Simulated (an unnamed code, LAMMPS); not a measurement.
**Glassy 75SrO-25TiO2 (mol %) (63 atoms): geometry optimisation**

Aim: bring glassy 75SrO-25TiO2 (mol %) (63 atoms) to a nearby minimum of the energy and see what moves.

Method: Kohn-Sham DFT, PBEsol, PAW (set soft_1), plane waves, in the unnamed code.

### Step 1. Set-up

The cell holds 63 atoms: 21 Sr, 7 Ti and 35 O. Cell: a = 9.991 Å, b = 9.991 Å, c = 9.991 Å, α = 90.0°, β = 90.0°, γ = 90.0°. 63 atoms (21 Sr, 7 Ti, 35 O) placed at random at 4.92 g/cm³, melted at 4000 K for 10 ps at fixed volume with the Morse and Coulomb pair potential with partial charges (Pedone, Malavasi, Menziani, Cormack and Segre, J. Phys. Chem. B 110, 11780 (2006)). Quenched from 4000 K to 300 K at 25 K/ps and fixed volume, held 10 ps at zero pressure.

Before any run, some limits are plain. The quench rate of 25 K/ps is many orders above laboratory rates, so the cell is likely richer in defects and strain than a real sample. The starting topology of bonds comes from the classical model. Only the Γ point is sampled, in a cell whose shortest periodic width is 10 Å.

### Step 2. How the cell was made

A classical potential makes the cell.

This step: classical MD, Morse and Coulomb pair potential with partial charges (Pedone, Malavasi, Menziani, Cormack and Segre, J. Phys. Chem. B 110, 11780 (2006)) (LAMMPS 22 Jul 2025 - Update 4).

Contents of in.lmp:

```
# melt-quench of Sr21Ti7O35
units metal
atom_style charge
boundary p p p
region box block 0 9.7401 0 9.7401 0 9.7401
create_box 3 box
mass 1 87.6200   # Sr
mass 2 47.8670   # Ti
mass 3 15.9990   # O
create_atoms 1 random 21 629582 NULL overlap 1.5 maxtry 2000
create_atoms 2 random 7 629589 NULL overlap 1.5 maxtry 2000
create_atoms 3 random 35 629596 NULL overlap 1.5 maxtry 2000
pair_style hybrid/overlay pedone 5.5 coul/long 8.0
pair_coeff * * coul/long
pair_coeff 1 3 pedone 0.019623 1.886000 3.328330 3   # Sr-O
pair_coeff 2 3 pedone 0.024235 2.254703 2.708943 1   # Ti-O
pair_coeff 3 3 pedone 0.042395 1.379316 3.618701 22   # O-O
set type 1 charge 1.2
set type 2 charge 2.4
set type 3 charge -1.2
kspace_style pppm 1.0e-4
neigh_modify delay 0 every 1 check yes
thermo_style custom step time temp pe press density
thermo_modify norm yes
timestep 0.002
thermo 100
min_style cg
minimize 1e-4 1e-4 200 2000
reset_timestep 0
velocity all create 4000 629583 mom yes dist gaussian
fix lim all nve/limit 0.05
fix lan all langevin 4000 4000 0.2 629584 zero yes
thermo 500
run 1000 post no
# [... 7 lines left out ...]
fix md all nvt temp 4000 300 0.2
run 74000 post no
unfix md
thermo 1666
fix md all npt temp 300 300 0.2 iso 0 0 2
run 5000 post no
unfix md
write_dump all custom glass.dump id type xs ys zs modify sort id
```

Launch:

```
lmp -in in.lmp -log none -nocite
```

Numbers of over 12 decimals in the logs are rounded to 6 here.

The program printed:

```text
LAMMPS (22 Jul 2025 - Update 4)
Created orthogonal box = (0 0 0) to (9.7401 9.7401 9.7401)
Created 21 atoms
Created 7 atoms
Created 35 atoms
PPPM initialization ...
  G vector (1/distance) = 0.37597014
  grid = 10 10 10
  estimated relative force accuracy = 5.9048133e-05
   Step          Time           Temp          PotEng         Press         Density
         0   0              0              0.46321677     1118157.7      4.9150135
        80   0.16           0             -9.4455544      76135.436      4.9150135
Loop for 80 steps with 63 atoms
Minimization stats:
  Stopping criterion = energy tolerance
  Energy initial, next-to-last, final =
     0.463216767985642  -9.44464686211942   -9.4455544226194
  Force two-norm initial, final = 258.00664 1.3987202
  Iterations, force evaluations = 80 110
   Step          Time           Temp          PotEng         Press         Density
[... 7 lines left out ...]
      2499   4.998          3735.1289     -8.9134981      193494.7       4.9150135
      3332   6.664          3329.9379     -8.9790612      194614.5       4.9150135
      4165   8.33           3727.3113     -8.8125051      176928.32      4.9150135
      4998   9.996          4451.3588     -8.9467928      186604.09      4.9150135
      5831   11.662         3155.5367     -8.9475457      177493.13      4.9150135
[... 1 line left out ...]
Loop for 5000 steps with 63 atoms
   Step          Time           Temp          PotEng         Press         Density
[... 12 lines left out ...]
Loop for 74000 steps with 63 atoms
   Step          Time           Temp          PotEng         Press         Density
[... 1 line left out ...]
     81634   163.268        321.75026     -9.5027304      1929.768       4.5979455
     83300   166.6          327.79989     -9.5075183      13061.789      4.618333
     84966   169.932        355.63838     -9.5077351     -5284.5247      4.541123
     85000   170            333.87648     -9.5043411     -4587.5072      4.5536801
Loop for 5000 steps with 63 atoms
```

### Step 3. Single point at the start

A single point comes first, to see the forces before anything moves.

Contents of input.yaml:

```yaml
crystal:
  lattice:
    - [9.9912, 0.0, 0.0]
    - [0.0, 9.9912, 0.0]
    - [0.0, 0.0, 9.9912]
  atoms:
    - { symbol: Sr, position: [0.61089, 0.09024, 0.26683] }
    - { symbol: Sr, position: [0.86851, 0.80955, 0.70562] }
    - { symbol: Sr, position: [0.99085, 0.12279, 0.77768] }
    - { symbol: Sr, position: [0.98329, 0.23912, 0.47007] }
    - { symbol: Sr, position: [0.89212, 0.33455, 0.20204] }
    - { symbol: Sr, position: [0.55916, 0.76696, 0.54296] }
    - { symbol: Sr, position: [0.75329, 0.97242, 0.9863] }
    - { symbol: Sr, position: [0.90999, 0.42276, 0.90079] }
    - { symbol: Sr, position: [0.34276, 0.56519, 0.66225] }
    - { symbol: Sr, position: [0.78227, 0.65749, 0.28562] }
    - { symbol: Sr, position: [0.62641, 0.09763, 0.60951] }
    - { symbol: Sr, position: [0.21837, 0.48959, 0.02639] }
    - { symbol: Sr, position: [0.32894, 0.21895, 0.00583] }
    - { symbol: Sr, position: [0.06348, 0.03755, 0.12467] }
    - { symbol: Sr, position: [0.30369, 0.27027, 0.37496] }
    - { symbol: Sr, position: [0.32032, 0.25766, 0.718] }
    - { symbol: Sr, position: [0.12121, 0.63373, 0.33656] }
    - { symbol: Sr, position: [0.57096, 0.65026, 0.91513] }
    - { symbol: Sr, position: [0.63806, 0.33922, 0.8542] }
    - { symbol: Sr, position: [0.98211, 0.56661, 0.60761] }
    - { symbol: Sr, position: [0.35322, 0.81823, 0.21503] }
    - { symbol: Ti, position: [0.53287, 0.46377, 0.21979] }
    - { symbol: Ti, position: [0.96996, 0.73344, 0.0185] }
    - { symbol: Ti, position: [0.18992, 0.81204, 0.85269] }
    - { symbol: Ti, position: [0.68922, 0.42249, 0.53529] }
    - { symbol: Ti, position: [0.45232, 0.94673, 0.84621] }
    - { symbol: Ti, position: [0.90105, 0.93413, 0.39536] }
    - { symbol: Ti, position: [0.2519, 0.94347, 0.52095] }
    - { symbol: O, position: [0.87516, 0.46299, 0.42031] }
    - { symbol: O, position: [0.15703, 0.85235, 0.67273] }
    - { symbol: O, position: [0.69475, 0.58714, 0.64298] }
    - { symbol: O, position: [0.13544, 0.26894, 0.1774] }
    - { symbol: O, position: [0.98747, 0.8949, 0.90074] }
    - { symbol: O, position: [0.18514, 0.44832, 0.51962] }
    - { symbol: O, position: [0.51032, 0.12211, 0.87366] }
    - { symbol: O, position: [0.52928, 0.359, 0.61304] }
    - { symbol: O, position: [0.81529, 0.34138, 0.67551] }
    - { symbol: O, position: [0.4093, 0.97033, 0.65225] }
    - { symbol: O, position: [0.68874, 0.27306, 0.43547] }
    - { symbol: O, position: [0.15852, 0.7697, 0.04966] }
    - { symbol: O, position: [0.26822, 0.98715, 0.90809] }
    - { symbol: O, position: [0.9168, 0.75814, 0.46068] }
    - { symbol: O, position: [0.38587, 0.55741, 0.18721] }
    - { symbol: O, position: [0.36413, 0.76764, 0.82379] }
    - { symbol: O, position: [0.63522, 0.89717, 0.76824] }
    - { symbol: O, position: [0.42421, 0.44373, 0.87842] }
    - { symbol: O, position: [0.66296, 0.48261, 0.10286] }
    - { symbol: O, position: [0.47892, 0.29271, 0.20788] }
    - { symbol: O, position: [0.29759, 0.76893, 0.46719] }
    - { symbol: O, position: [0.87138, 0.01942, 0.57027] }
    - { symbol: O, position: [0.69383, 0.89247, 0.3747] }
    - { symbol: O, position: [0.36426, 0.01552, 0.37377] }
    - { symbol: O, position: [0.49962, 0.89422, 0.0252] }
    - { symbol: O, position: [0.81379, 0.68723, 0.93663] }
    - { symbol: O, position: [0.58794, 0.52714, 0.37981] }
    - { symbol: O, position: [0.09328, 0.94667, 0.37635] }
    - { symbol: O, position: [0.81836, 0.20134, 0.9693] }
    - { symbol: O, position: [0.18619, 0.1182, 0.57708] }
    - { symbol: O, position: [0.912, 0.83136, 0.15606] }
    - { symbol: O, position: [0.9872, 0.56614, 0.11525] }
    - { symbol: O, position: [0.87578, 0.08441, 0.28896] }
    - { symbol: O, position: [0.09398, 0.63244, 0.82822] }
    - { symbol: O, position: [0.1313, 0.30988, 0.86157] }
kpoints:
  mp_grid: { grid: [1, 1, 1] }
hamiltonian:
  xc: pbesol
  pseudopotentials: { kind: paw, paw: { folder: soft_1 }, xc_functional: pbe }
scf:
  occupations: { method: fixed }
output:
  forces: true
```

Launch:

```
dft run input.yaml --threads 4 --pin off --max-ram 8192MiB --backend cpu --events-out ev --progress --plain --runs-dir out
```

The program printed:

```text
Engine: dft, aarch64-unknown-linux-gnu
Pseudopotentials: kind: paw
Pseudopotential: Sr, paw, valence charge 10, recommended cutoff 420 eV (normal), soft_1/Sr.paw
Pseudopotential: Ti, paw, valence charge 12, recommended cutoff 420 eV (normal), soft_1/Ti.paw
Pseudopotential: O, paw, valence charge 6, recommended cutoff 420 eV (normal), soft_1/O.paw
[... 3 lines on functional and potentials left out ...]
Crystal: 63 atoms, lattice volume = 997.362 Å³
Basis set: ecut = 420 eV, 19549 PW (Γ), exchange–correlation on 144×144×144 points (8 copies of the dense FFT grid, shifted against one another)
Bands: 315, of which v1, the nominal top of the filled ones, is band 252 counted from 1 (251 counted from 0)
Symmetry: 1 space group operations
Space group: P1 (ITA 1), of the structure as read, at distance tolerance 1.0e-4 Å
k-points: 1
[... 10 lines on functional and potentials left out ...]
Initial density: superposition of atomic densities (chi_scale 0.1, normalization cell, long waves kept (reshape's long-wave potential 0.72 eV rms))
Initial wavefunctions: pseudopotential atomic-orbital guess
Functional: x = pbesol(κ = 0.804, μ = 0.123457), c = pbesol(β = 0.046)
SCF iter   1: F=—  HF=-110395.493339 eV  |F-HF|=—  |Δ(HF+E_count)|=         —  Δρ=1.05e-1  dr2=2.81e2  ethr=3.10e-3  ⟨swp⟩=9.0  Hψ=1354  notcnv=0  defer=60
preconditioner: auto → Resta (q_TF=auto, 2.435 Å⁻¹)  ε∞=4.1  [insulator: Δε(μ)=0.240 eV  Ē_g=13.544 eV  n_scr=250 (ndim 8)  ℏωp=23.7 eV  f_vac=0.000  ε∞_Penn≈4.1]
SCF iter   2: F=—  HF=-110383.304620 eV  |F-HF|=—  |Δ(HF+E_count)|=    1.22e1  Δρ=7.56e-2  dr2=5.96e1  ethr=3.10e-3  ⟨swp⟩=5.0  Hψ=823  notcnv=0  defer=59
SCF iter   3: F=—  HF=-110370.740029 eV  |F-HF|=—  |Δ(HF+E_count)|=    1.26e1  Δρ=2.50e-2  dr2=1.05e1  ethr=3.10e-3  ⟨swp⟩=4.0  Hψ=753  notcnv=0  defer=59
SCF iter   4: F=—  HF=-110369.227887 eV  |F-HF|=—  |Δ(HF+E_count)|=    1.51e0  Δρ=1.62e-2  dr2=2.93e0  ethr=2.08e-3  ⟨swp⟩=5.0  Hψ=494  notcnv=0  defer=61
SCF iter   5: F=—  HF=-110369.028242 eV  |F-HF|=—  |Δ(HF+E_count)|=   2.00e-1  Δρ=1.11e-2  dr2=1.22e0  ethr=5.81e-4  ⟨swp⟩=4.0  Hψ=511  notcnv=0  defer=61
SCF iter   6: F=—  HF=-110368.902944 eV  |F-HF|=—  |Δ(HF+E_count)|=   1.25e-1  Δρ=3.04e-3  dr2=1.17e-1  ethr=2.42e-4  ⟨swp⟩=4.0  Hψ=493  notcnv=0  defer=61
SCF iter   7: F=—  HF=-110368.915621 eV  |F-HF|=—  |Δ(HF+E_count)|=   1.27e-2  Δρ=1.94e-3  dr2=4.98e-2  ethr=2.33e-5  ⟨swp⟩=4.0  Hψ=593  notcnv=0  defer=61
SCF iter   8: F=—  HF=-110368.916170 eV  |F-HF|=—  |Δ(HF+E_count)|=   5.49e-4  Δρ=6.66e-4  dr2=5.93e-3  ethr=9.88e-6  ⟨swp⟩=5.0  Hψ=487  notcnv=0  defer=61
SCF iter   9: F=—  HF=-110368.917040 eV  |F-HF|=—  |Δ(HF+E_count)|=   8.70e-4  Δρ=3.21e-4  dr2=1.19e-3  ethr=1.18e-6  ⟨swp⟩=3.0  Hψ=368  notcnv=0  defer=61
SCF iter  10: F=—  HF=-110368.917477 eV  |F-HF|=—  |Δ(HF+E_count)|=   4.36e-4  Δρ=1.85e-4  dr2=3.86e-4  ethr=2.37e-7  ⟨swp⟩=2.0  Hψ=514  notcnv=0  defer=61
SCF iter  11: F=—  HF=-110368.917477 eV  |F-HF|=—  |Δ(HF+E_count)|=   8.56e-7  Δρ=9.00e-5  dr2=8.54e-5  ethr=7.66e-8  ⟨swp⟩=2.0  Hψ=365  notcnv=0  defer=61
SCF iter  12: F=—  HF=-110368.919577 eV  |F-HF|=—  |Δ(HF+E_count)|=   2.10e-3  Δρ=3.87e-5  dr2=1.68e-5  ethr=1.69e-8  ⟨swp⟩=2.0  Hψ=493  notcnv=0  defer=61
SCF iter  13: F=—  HF=-110368.919581 eV  |F-HF|=—  |Δ(HF+E_count)|=   4.01e-6  Δρ=1.94e-5  dr2=4.87e-6  ethr=3.34e-9  ⟨swp⟩=2.0  Hψ=416  notcnv=0  defer=61
SCF iter  14: F=—  HF=-110368.919583 eV  |F-HF|=—  |Δ(HF+E_count)|=   2.03e-6  Δρ=1.02e-5  dr2=1.33e-6  ethr=9.66e-10  ⟨swp⟩=2.0  Hψ=416  notcnv=0  defer=61
SCF iter  15: F=—  HF=-110368.919583 eV  |F-HF|=—  |Δ(HF+E_count)|=   4.70e-7  Δρ=5.13e-6  dr2=3.25e-7  ethr=2.63e-10  ⟨swp⟩=2.0  Hψ=414  notcnv=0  defer=61
SCF iter  16: F=-110368.919583 eV  HF=-110368.919583 eV  |F-HF|=6.78e-9  |Δ(HF+E_count)|=   5.52e-8  Δρ=1.99e-6  dr2=5.65e-8  ethr=1.98e-11  ⟨swp⟩=5.0  Hψ=1044  notcnv=0
SCF 1 converged in 16 iterations: F = -110368.919583 eV  dr2 = 5.65e-8
  greatest PAW one-centre occupation: 0.998 electrons in one spin orbital (limit 2), on the Ti atom at site 21 (counted from 0), in its partial waves of l = 0
SCF converged after 16 iterations
Free energy (F): -110368.919583 eV
Harris-Foulkes:  -110368.919583 eV  (|F-HF|=6.78e-9)
Internal energy: -110368.919583 eV  (E = F + TS)
E sigma→0 (E₀):  -110368.919583 eV
Fermi energy:    7.888074 eV
--- Per-component energies (eV) ---
  E_band       = -3039.810351
  E_kinetic    = 12731.234467
  E_local      = -36087.798817  (includes V_loc(G=0)·N_el)
  E_nonlocal   = 7165.573984
  E_hartree    = 12117.193729
  E_xc         = -6960.372334
  E_vxc        = -7493.088400  (∫ρ·V_xc dr)
  E_paw        = -68023.985871  (= ΣΔE_a)
  E_vpaw       = -3590.156440  (= ΣTr[D̂ρ^β])
  E_aug_tail   = 0.025698  (compensation charges beyond the density's cutoff)
  E_ewald      = -31315.822515
  E_core_change = 5.032076  (= ΣΔE_core)
  E_smearing   = -0.000000  (= −TS)
  E_closure    = -0.000000  (closes the sum)
  Σ components = -110368.919583   (vs F -110368.919583, Δ=0.00e0)
--- Forces (eV/Å), atoms counted from 1 ---
  atom   1  Sr     0.13417816     0.15592826     0.74434466
  atom   2  Sr    -0.53926558     0.47040496     0.16818935
  atom   3  Sr     0.90266066    -0.37683834    -0.29589673
  atom   4  Sr    -0.55055804    -0.60449518     0.89820472
  atom   5  Sr    -0.57143994     0.20528665    -0.09899886
  atom   6  Sr    -0.01882711     0.83111401    -0.38394477
  atom   7  Sr    -0.82063191    -0.75641966    -0.17354393
  atom   8  Sr     1.56275568     0.94132653    -0.24101194
  atom   9  Sr    -0.64701177     0.19678520    -0.07789065
  atom  10  Sr     0.03409743    -0.01082744    -0.11344667
  atom  11  Sr     0.29878284     0.10785863    -0.09355650
  atom  12  Sr    -0.66186544     1.28778574    -0.82694005
  atom  13  Sr     0.35249037    -0.84230314     0.91405470
  atom  14  Sr    -0.07986792    -0.93147771     0.70258238
[...]
atom  62  O     -0.17780223     0.10774707     0.27605757
  atom  63  O     -0.14038605    -0.29333938     0.25104368
  max |Σ_I F_I| component: 7.48e-5 eV/Å
```

Wall time 10 s (4 threads of Arm Neoverse V2, shared host); peak memory 1.2 GiB; 39 s of CPU time.

Read from the output:

```
free energy            : -110368.9196 eV
free energy per atom   : -1751.8876 eV/atom
SCF cycles             : 16
r.m.s. force component : 0.7062 eV/Å
longest force          : 2.419 eV/Å
Fermi energy           : 7.888 eV
```

The r.m.s. force component of 0.71 eV/Å sets the starting point.

Length of the force by element:

```csv
element,coordination,atoms,mean length of the force (eV/Å),spread,least,most
O,all,35,1.20,0.568,0.207,2.42
Sr,all,21,0.972,0.429,0.119,1.84
Ti,all,7,1.04,0.5,0.319,1.87
```

[end of part 1 of 2]

[Logs are printed without paths, hosts, clocks, repeated set-up lines and the standing remarks that a program may print on its own settings, such as how far it seeks lower states.]

[Hosts, paths, dates, database ids (printed as entryN), source tags and the programs' standing remarks are cut or masked in the printed files.]
